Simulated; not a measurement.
## PdSO4 (C2/c):V_O (site 1), thermodynamic levels from a 48-atom cell

Wanted: the transition levels of a vacancy in PdSO4 (C2/c), from a cell of 48 host atoms with 1 O taken out.

Program: an electronic-structure code. Level of theory: place-levels on LDA runs: charge-transition levels and formation energies with image-charge correction and potential alignment at the atomic sites. Results are calculated unless marked as measured.

**1. Set-up**

The cell holds 47 atoms: 8 Pd, 8 S and 31 O. Its edges and angles: a = 9.663 Å, b = 9.355 Å, c = 9.505 Å, α = 61.6°, β = 72.9°, γ = 59.9°. It derives from PdSO4 (space group C2/c). Nearest the centre at fractional (0.646, 0.442, 0.569): S11 at 1.48 Å, Pd8 at 1.98 Å, O23 at 2.38 Å, O19 at 2.42 Å, O43 at 2.46 Å, O20 at 2.70 Å, O26 at 2.90 Å, O37 at 2.93 Å.

Known beforehand: the electronic dielectric constant, principal values (3.84, 4.15, 4.88), and the static one, principal values (5.25, 5.51, 6.63), computed on the host (DFPT, LDA).

The cell's shortest repeat is 9.4 Å.

**2. What was run first**

Levels follow from differences of total energies between charge states, each relaxed by itself.

The atoms start from small random displacements. Forces are taken at the zone centre alone. The cell holds 1 electron more than the neutral one, with a uniform background that keeps it neutral on the whole. The electron count is odd, so at least one spin is unpaired; this run locks the moment at 1 μB.

One of the inputs; charge, spin and start change from state to state.

qm1_M1.relax/input.yaml reads:

```yaml
crystal:
  lattice:
    - [-1.42657716, 6.12807884, 7.33403618]
    - [5.839451, 0.0, 7.30859539]
    - [7.26602816, 6.12807884, -0.02544079]
  atoms:
    - { symbol: Pd, position: [0.0, 0.5, 0.25] }
    - { symbol: Pd, position: [0.0, 0.5, 0.75] }
[... 3 atom lines left out ...]
    - { symbol: Pd, position: [0.0, 0.0, 0.75] }
    - { symbol: Pd, position: [0.5, 0.5, 0.25] }
    - { symbol: Pd, position: [0.5, 0.5, 0.75] }
[... 2 atom lines left out ...]
    - { symbol: S, position: [0.66438626, 0.58561374, 0.41438626] }
    - { symbol: S, position: [0.66438626, 0.58561374, 0.91438626] }
[... 1 atom line left out ...]
    - { symbol: S, position: [0.33561374, 0.41438626, 0.58561374] }
[... 1 atom line left out ...]
    - { symbol: S, position: [0.83561374, 0.91438626, 0.58561374] }
[... 2 atom lines left out ...]
    - { symbol: O, position: [0.66635356, 0.54505252, 0.28044555] }
    - { symbol: O, position: [0.66635356, 0.54505252, 0.78044555] }
    - { symbol: O, position: [0.03044555, 0.25814837, 0.41635356] }
[... 1 atom line left out ...]
    - { symbol: O, position: [0.53044555, 0.75814837, 0.41635356] }
[... 2 atom lines left out ...]
    - { symbol: O, position: [0.33364644, 0.45494748, 0.71955445] }
[... 1 atom line left out ...]
    - { symbol: O, position: [0.83364644, 0.95494748, 0.71955445] }
[... 1 atom line left out ...]
    - { symbol: O, position: [0.46955445, 0.24185163, 0.58364644] }
[... 6 atom lines left out ...]
    - { symbol: O, position: [0.35443972, 0.55760814, 0.43101711] }
    - { symbol: O, position: [0.35443972, 0.55760814, 0.93101711] }
    - { symbol: O, position: [0.85443972, 0.05760814, 0.43101711] }
    - { symbol: O, position: [0.85443972, 0.05760814, 0.93101711] }
[... 2 atom lines left out ...]
    - { symbol: O, position: [0.81898289, 0.59306497, 0.39556028] }
[... 3 atom lines left out ...]
    - { symbol: O, position: [0.64556028, 0.44239186, 0.06898289] }
  host:
    repeats: [1, 1, 1]
    atoms:
      - { symbol: Pd, position: [0.0, 0.5, 0.25] }
      - { symbol: Pd, position: [0.0, 0.5, 0.75] }
      # ... 46 more atoms of the perfect host
total_charge: -1
basis:
  ecutwfc: 420
  xc_grid: 2
hamiltonian:
  xc: lda
kpoints:
  mp_grid: { grid: [1, 1, 1] }
magnetization:
  spin_polarized: true
  initial_magnetization: 1
  spin_locking: { lock_magnetization: hard }
scf:
  occupations: { method: fixed }
  max_iter: 80
output:
  forces: true
  charged_corrections:
    epsilon: [[4.16, 0.0, -0.48], [0.0, 4.15, 0.0], [-0.48, 0.0, 4.56]]
    static_epsilon: [[5.67, 0.0, -0.63], [0.0, 5.51, 0.0], [-0.63, 0.0, 6.21]]
    defect_position: [0.643647, 0.451239, 0.564137]
relax:
  f_tol: 0.02
  max_steps: 80
  random_displacement: { seed: 2941 }
checkpoint:
  write: "../qm1_M1.relax.run"
  compress: false
  write_wavefunctions: true
  write_every: 100000
```

On the command line:

```
dft run input.yaml --threads 4 --pin off --max-ram 6594MiB --backend cpu --events-out ev --progress --plain --runs-dir out
```

The relaxed structure is kept and the sampling changed to a 2×2×2 shifted mesh.

The run of this state that the levels use, under LDA:

qm1_M1.point/input.yaml reads:

```yaml
crystal:
  checkpoint: "../qm1_M1.relax.run"
  host: checkpoint
total_charge: -1
basis:
  ecutwfc: 420
  xc_grid: 2
hamiltonian:
  xc: lda
kpoints:
  mp_grid: { grid: [2, 2, 2], shift: [0.5, 0.5, 0.5] }
magnetization:
  spin_polarized: true
  initial_magnetization: 1
  spin_locking: { lock_magnetization: hard }
scf:
  occupations: { method: fermi_dirac, width: 0.01 }
  max_iter: 80
output:
  forces: true
  eigenvalues: true
  charged_corrections:
    epsilon: [[4.16, 0.0, -0.48], [0.0, 4.15, 0.0], [-0.48, 0.0, 4.56]]
    static_epsilon: [[5.67, 0.0, -0.63], [0.0, 5.51, 0.0], [-0.63, 0.0, 6.21]]
    defect_position: [0.643647, 0.451239, 0.564137]
  eigenstates: { localisation: true }
  populations: true
  efg: {}
checkpoint:
  write: "../qm1_M1.point.run"
  compress: false
  write_wavefunctions: false
  write_every: 100000
```

Relaxations under LDA at the zone centre alone; times on 4 threads of Arm Neoverse V2, shared host:

| charge | moment (μB) | occupations | outcome | steps | largest displacement against the far atoms (Å) | time |
| --- | --- | --- | --- | --- | --- | --- |
| −1 | 1 | fixed | converged | 12 | 0.42 | 78 s |
| 0 | 0 | fixed | converged | 10 | 0.60 | 29 s |
| +1 | 1 | fixed | converged | 12 | 0.56 | 89 s |
| +2 | 0 | fixed | not converged | - | - | 15 s |
| +2 | 0 | fermi-dirac | converged | 11 | 0.53 | 46 s |

Single points under LDA at a 2×2×2 shifted mesh; times on 4 threads of Arm Neoverse V2, shared host:

| charge | moment (μB) | occupations | outcome | time |
| --- | --- | --- | --- | --- |
| −1 | 1 | fermi-dirac | converged | 97 s |
| 0 | 0 | fermi-dirac | converged | 40 s |
| +1 | 1 | fermi-dirac | converged | 2.4 min |
| +2 | 0 | fermi-dirac | converged | 49 s |

Distances (Å) from the ideal centre to the nearest atoms after relaxation with LDA:

| charge | moment (μB) | 1. | 2. | 3. | 4. | 5. | 6. |
| --- | --- | --- | --- | --- | --- | --- | --- |
| −1 | 1 | S 1.23 | Pd 1.63 | O 2.02 | O 2.24 | O 2.48 | O 2.75 |
| 0 | 0 | S 1.21 | Pd 1.68 | O 1.90 | O 2.23 | O 2.45 | O 2.68 |
| +1 | 1 | S 1.21 | Pd 1.69 | O 1.93 | O 2.22 | O 2.45 | O 2.70 |
| +2 | 0 | S 1.22 | Pd 1.70 | O 1.95 | O 2.23 | O 2.46 | O 2.70 |

**3. Placing the levels, LDA**

A charged cell interacts with its images and the background, and its potential has another zero than the host's. place-levels removes the first by a point-charge model, screened by the static dielectric constant since the ions have relaxed around the charge, and the second by comparing potentials at atoms far from the defect.

The host is a run of the defect-free crystal in the same cutoffs, grids and k-points, so that basis and sampling errors cancel in part in the differences. The host is run in a cell of 24 atoms on a matching mesh. Its band edges are searched through the zone by a band path, so the gap is smaller than, or equal to, that on the mesh. Chemical potentials are energies per atom of O (O2 molecule), run with the same functional and cutoff.

levels.point.yaml reads:

```yaml
host:
  run: host.point.run
states: [qm1_M1.point.run, q0.point.run, qp1_M1.point.run, qp2.point.run]
geometry_from:
  qm1_M1.point.run: qm1_M1.relax.run
  q0.point.run: q0.relax.run
  qp1_M1.point.run: qp1_M1.relax.run
  qp2.point.run: qp2.relax_smeared.run
  host.point.run: host.relax.run
chemical_potentials:
  O:
    energy: -552.351713
    dataset: "<sha256 of the dataset>"
```

On the command line:

```
dft place-levels levels.point.yaml -- --threads 4 --pin off --max-ram 6594MiB
```

Numbers of over 12 decimals in the logs are rounded to 6 here.

Output:

```text
[... repeated set-up lines and file paths are left out, and long positions are rounded to six places ...]
(+2/+1) 0.000 eV above the valence edge (-1.055 eV without the band-filling correction), 1.253 eV under the conduction edge
(+1/0) 0.000 eV above the valence edge (-0.450 eV without the band-filling correction), 1.253 eV under the conduction edge
(0/-1) 1.253 eV above the valence edge (+1.327 eV without the band-filling correction), 0.000 eV under the conduction edge
formation energy of charge +2: +2.703 eV with the Fermi level at the valence edge
formation energy of charge +1: +2.703 eV with the Fermi level at the valence edge
formation energy of charge 0: +2.703 eV with the Fermi level at the valence edge
formation energy of charge -1: +3.956 eV with the Fermi level at the valence edge
  edges by lda, gap 1.253 eV; the host is sampled to repeats of 19.01 Å
  the defect's cells are sampled to repeats of 19.01 Å, like sampling
  charge +2: -78901.5257 eV with its correction of +0.677 eV, at epsilon [[5.67, 0, -0.63], [0, 5.51, 0], [-0.63, 0, 6.21]], aligned at sites: -0.4921 eV, mean over 21 atomic sites at or beyond 4.68 Å from the host's site at [0.6459, 0.4419, 0.5692] by the [...]
  states[3] (qp2.point.run): levels filled in part (TS 0.017 eV): its energy is of no whole electron's
  charge +1: -78897.1560 eV with its correction of +0.127 eV, at epsilon [[5.67, 0, -0.63], [0, 5.51, 0], [-0.63, 0, 6.21]], aligned at sites: -0.2884 eV, mean over 21 atomic sites at or beyond 4.68 Å from the host's site at [0.6459, 0.4419, 0.5692] by the [...]
  states[2] (qp1_M1.point.run): levels filled in part (TS 0.009 eV): its energy is of no whole electron's
  charge 0: +0.000 eV for its dipole among its images, +0.000 omitted
  charge -1: -78885.4290 eV with its correction of +0.390 eV, at epsilon [[5.67, 0, -0.63], [0, 5.51, 0], [-0.63, 0, 6.21]], aligned at sites: +0.0250 eV, mean over 21 atomic sites at or beyond 4.68 Å from the host's site at [0.6459, 0.4419, 0.5692] by the [...]
  of states[3] (qp2.point.run): how wide its charge is, is not read beside other atoms or cores, and a band state would take no correction. [...]
  of states[2] (qp1_M1.point.run): how wide its charge is, is not read beside other atoms or cores, and a band state would take no correction. [...]
  of states[1] (q0.point.run): its displacements don't fall off away from the defect: farther atoms stand 0.09 Å off the host's places. [...]
  of states[0] (qm1_M1.point.run): how wide its charge is, is not read beside other atoms or cores, and a band state would take no correction. [...]
```

It took 0.21 s on 4 threads of Arm Neoverse V2, shared host.

Under LDA the gap is 1.25 eV, (+2/+1) 0.00 (with band filling), (+1/0) 0.00 (with band filling), (0/−1) 1.25 (with band filling) eV.

Levels between the charges placed, in eV above the valence top:

|  | gap (eV) | (+2/+1) | (+1/0) | (0/−1) |
| --- | --- | --- | --- | --- |
| LDA | 1.25 | 0.00 | 0.00 | 1.25 |

Corrections by state:

| charge | moment (μB) | image terms and alignment (eV) | band filling (eV) | ε used | over the lowest of its charge, as the program ranks them, band filling apart (eV) |
| --- | --- | --- | --- | --- | --- |
| +2 | 0.0 | 0.677 | -1.506 | principal values (5.25, 5.51, 6.63) | 0.000 |
| +1 | 1.0 | 0.127 | -0.450 | principal values (5.25, 5.51, 6.63) | 0.000 |
| 0 | 0.0 | 0.000 | - | - | 0.000 |
| −1 | 1.0 | 0.390 | -0.074 | principal values (5.25, 5.51, 6.63) | 0.000 |

From the program's caveats on the states, each cut to its opening words:

- charge +2, +1 (1 μB), −1 (1 μB): how wide its charge is, is not read beside other atoms or cores, and a band state would take no correction
- charge +2: a band-filling correction moves a carrier to the host's band edge, which changes its energy by -1.506 eV
- charge +2: the host's ions (past the first shell or, of a walk that freed a part, those that it held) aren't shown at rest: they stand up to 0.531 Å off their sites, 2.94 [...]
- charge +2: its displacements don't fall off away from the defect: farther atoms stand 0.083 Å off the host's places
- charge +1 (1 μB): a band-filling correction moves a carrier to the host's band edge, which changes its energy by -0.450 eV
- charge +1 (1 μB): the host's ions (past the first shell or, of a walk that freed a part, those that it held) aren't shown at rest: they stand up to 0.563 Å off their sites, 6.05 [...]
- charge +1 (1 μB): its displacements don't fall off away from the defect: farther atoms stand 0.085 Å off the host's places
- charge +1 (1 μB): its moments are held at its close (magnetization.spin_locking), by a field of 0.014 eV a Bohr magneton, and its energy and levels are of the state that this [...]
- charge 0: its displacements don't fall off away from the defect: farther atoms stand 0.09 Å off the host's places
- charge −1 (1 μB): a band-filling correction moves a carrier to the host's band edge, which changes its energy by -0.074 eV
- charge −1 (1 μB): its sublattices stand up to 0.0921 Å off the host's, which by the two runs' forces adds about +0.03 eV to its energy against the host's, and moves the band [...]
- charge −1 (1 μB): its displacements don't fall off away from the defect: farther atoms stand 0.091 Å off the host's places
- charge −1 (1 μB): it set out from the moments of a save, which an earlier run chose

Formation energies (eV), elemental references (Δμ(O) = 0.00 eV):

| charge | Fermi level at the valence top | at the conduction bottom |
| --- | --- | --- |
| +2 | 2.70 | 5.21 |
| +1 | 2.70 | 3.96 |
| 0 | 2.70 | 2.70 |
| −1 | 3.96 | 2.70 |

**4. Placing the levels, PBEsol**

PBEsol on the same structure is run to see how far the result rests on the functional, though not on the errors that semilocal functionals share; the sampling changes too, to the zone centre alone, so differences hold both changes.

qm1_M1.pbesol/input.yaml, as its differences from qm1_M1.point/input.yaml of step 2:

```diff
@@ -8,5 +8,5 @@
 hamiltonian:
-  xc: lda
+  xc: pbesol
 kpoints:
-  mp_grid: { grid: [2, 2, 2], shift: [0.5, 0.5, 0.5] }
+  mp_grid: { grid: [1, 1, 1] }
 magnetization:
@@ -29,3 +29,4 @@
 checkpoint:
-  write: "../qm1_M1.point.run"
+  read: "../qm1_M1.relax.run"
+  write: "../qm1_M1.pbesol.run"
   compress: false
```

Elapsed: 16 s, on 4 threads; peak memory 1.2 GiB.

levels.pbesol.yaml reads:

```yaml
host:
  run: host.pbesol.run
states: [qm1_M1.pbesol.run, q0.pbesol.run, qp1_M1.pbesol.run, qp2.pbesol.run]
geometry_from:
  qm1_M1.pbesol.run: qm1_M1.relax.run
  q0.pbesol.run: q0.relax.run
  qp1_M1.pbesol.run: qp1_M1.relax.run
  qp2.pbesol.run: qp2.relax_smeared.run
  host.pbesol.run: host.relax.run
chemical_potentials:
  O:
    energy: -558.282649
    dataset: "<sha256 of the dataset>"
```

On the command line:

```
dft place-levels levels.pbesol.yaml -- --threads 4 --pin off --max-ram 6594MiB
```

Output:

```text
[...]
(0/-1) 1.096 eV above the valence edge, 0.213 eV under the conduction edge
formation energy of charge +2: +2.353 eV with the Fermi level at the valence edge
formation energy of charge +1: +2.353 eV with the Fermi level at the valence edge
formation energy of charge 0: +2.353 eV with the Fermi level at the valence edge
formation energy of charge -1: +3.449 eV with the Fermi level at the valence edge
  edges by pbesol, gap 1.308 eV; the host is sampled to repeats of 9.35 Å
[... the lines on each state left out ...]
```

Run time: 0.2 s. Hardware: 4 threads.

Under PBEsol the gap is 1.31 eV, (+2/+1) 0.00 (with band filling), (+1/0) 0.00 (with band filling), (0/−1) 1.10 eV; the stage before (LDA, at other k-points) gave a gap of 1.25 eV and levels within 0.16 eV of these.

**5. Another choice**

A choice is tested by changing it alone.

levels.try0.yaml is levels.point.yaml with these lines changed:

```diff
+epsilon: 500.0
+static_epsilon: 500.0
```

On the command line:

```
dft place-levels levels.try0.yaml -- --threads 4 --pin off --max-ram 6594MiB
```

Output:

```text
[...]
(0/-1) 1.035 eV above the valence edge, 0.218 eV under the conduction edge
formation energy of charge +2: +2.703 eV with the Fermi level at the valence edge
formation energy of charge +1: +2.703 eV with the Fermi level at the valence edge
formation energy of charge 0: +2.703 eV with the Fermi level at the valence edge
formation energy of charge -1: +3.737 eV with the Fermi level at the valence edge
  edges by lda, gap 1.253 eV; the host is sampled to repeats of 19.01 Å
[... the lines on each state left out ...]
```

It took 0.2 s on 4 threads of Arm Neoverse V2, shared host.

The change: a very large dielectric constant, which removes the point-charge term and changes the alignment.

Levels in eV above the valence top; the changed ones are not the defect's:

|  | gap (eV) | (+2/+1) | (+1/0) | (0/−1) |
| --- | --- | --- | --- | --- |
| changed | 1.25 | 0.00 | 0.00 | 1.03 |
| as set up | 1.25 | 0.00 | 0.00 | 1.25 |

The largest shift is 0.22 eV, band-filling terms included.

**6. Cost and result**

Levels between neighbouring charges, in eV above each run's own valence top:

|  | gap (eV) | (+2/+1) | (+1/0) | (0/−1) | CPU time a state at this stage (restarts are quicker than cold starts) |
| --- | --- | --- | --- | --- | --- |
| LDA, 2×2×2 shifted mesh | 1.25 | 0.00 | 0.00 | 1.25 | 5.4 min |
| PBEsol on LDA structures, zone centre alone | 1.31 | 0.00 | 0.00 | 1.10 | 42 s |

**7. Outcome**

| Item | Value |
| --- | --- |
| gap of the host | 1.25 eV (LDA) |
| level (plus 2/plus 1) | 0.00 eV above the valence top (-1.06 eV above the valence top without the band-filling term) |
| level (plus 1/0) | 0.00 eV above the valence top (-0.45 eV above the valence top without the band-filling term) |
| level (0/minus 1) | 1.25 eV above the valence top, at the conduction bottom (1.33 eV above the valence top without the band-filling term) |
| lowest of the charges placed, just above the valence top (0.02 eV) | 0 |
| lowest of the charges placed, just below the conduction bottom (0.02 eV) | 0 |
| lowest formation energy at mid-gap of the charges run, elemental references | 2.70 eV |

Of the charges placed (−1, 0, +1 and +2), 0 is the lowest from 0.02 eV above the valence top to 0.02 eV below the conduction bottom, a gap of 1.25 eV. States placed: +2 at 0 μB; +1 at 1 μB; 0 at 0 μB; −1 at 1 μB. Other spin states or structures, where not listed, weren't placed. The program finds carriers beyond a band edge of the host and adds a band-filling term at charge −1 (-0.07 eV), +1 (-0.45 eV) and +2 (-1.51 eV); steps to such a charge show no bound level, and a defect level inside a band would be read the same way. Charge +2 ran without spin polarisation alone, with filled and empty levels under 1 eV apart; a triplet, if lower, would move its levels. What this leaves open: LDA makes the gap too small and tends to spread out bound carriers; where a gas molecule sets a chemical potential or the host's formation energy, its binding is uncorrected; spin–orbit coupling, which can matter with heavy atoms, is left out; force components of up to 0.27 eV/Å remain in a run at the final settings.

[Logs are printed without paths, hosts, clocks, repeated set-up lines and the standing remarks that a program may print on its own settings, such as how far it seeks lower states.]

[Hosts, paths, dates, database ids (printed as entryN), source tags and the programs' standing remarks are cut or masked in the printed files.]

[Where a table of states has a column of steps, it counts the stored structures, which are thinned; the runs took as many ionic steps or more.]

[A defect's name tells the site on which it was built; relaxed atoms can leave that site.]

[For some hosts the program warned that the k-mesh of the response run may be too coarse for force constants and the static dielectric constant; such warnings are not shown here.]
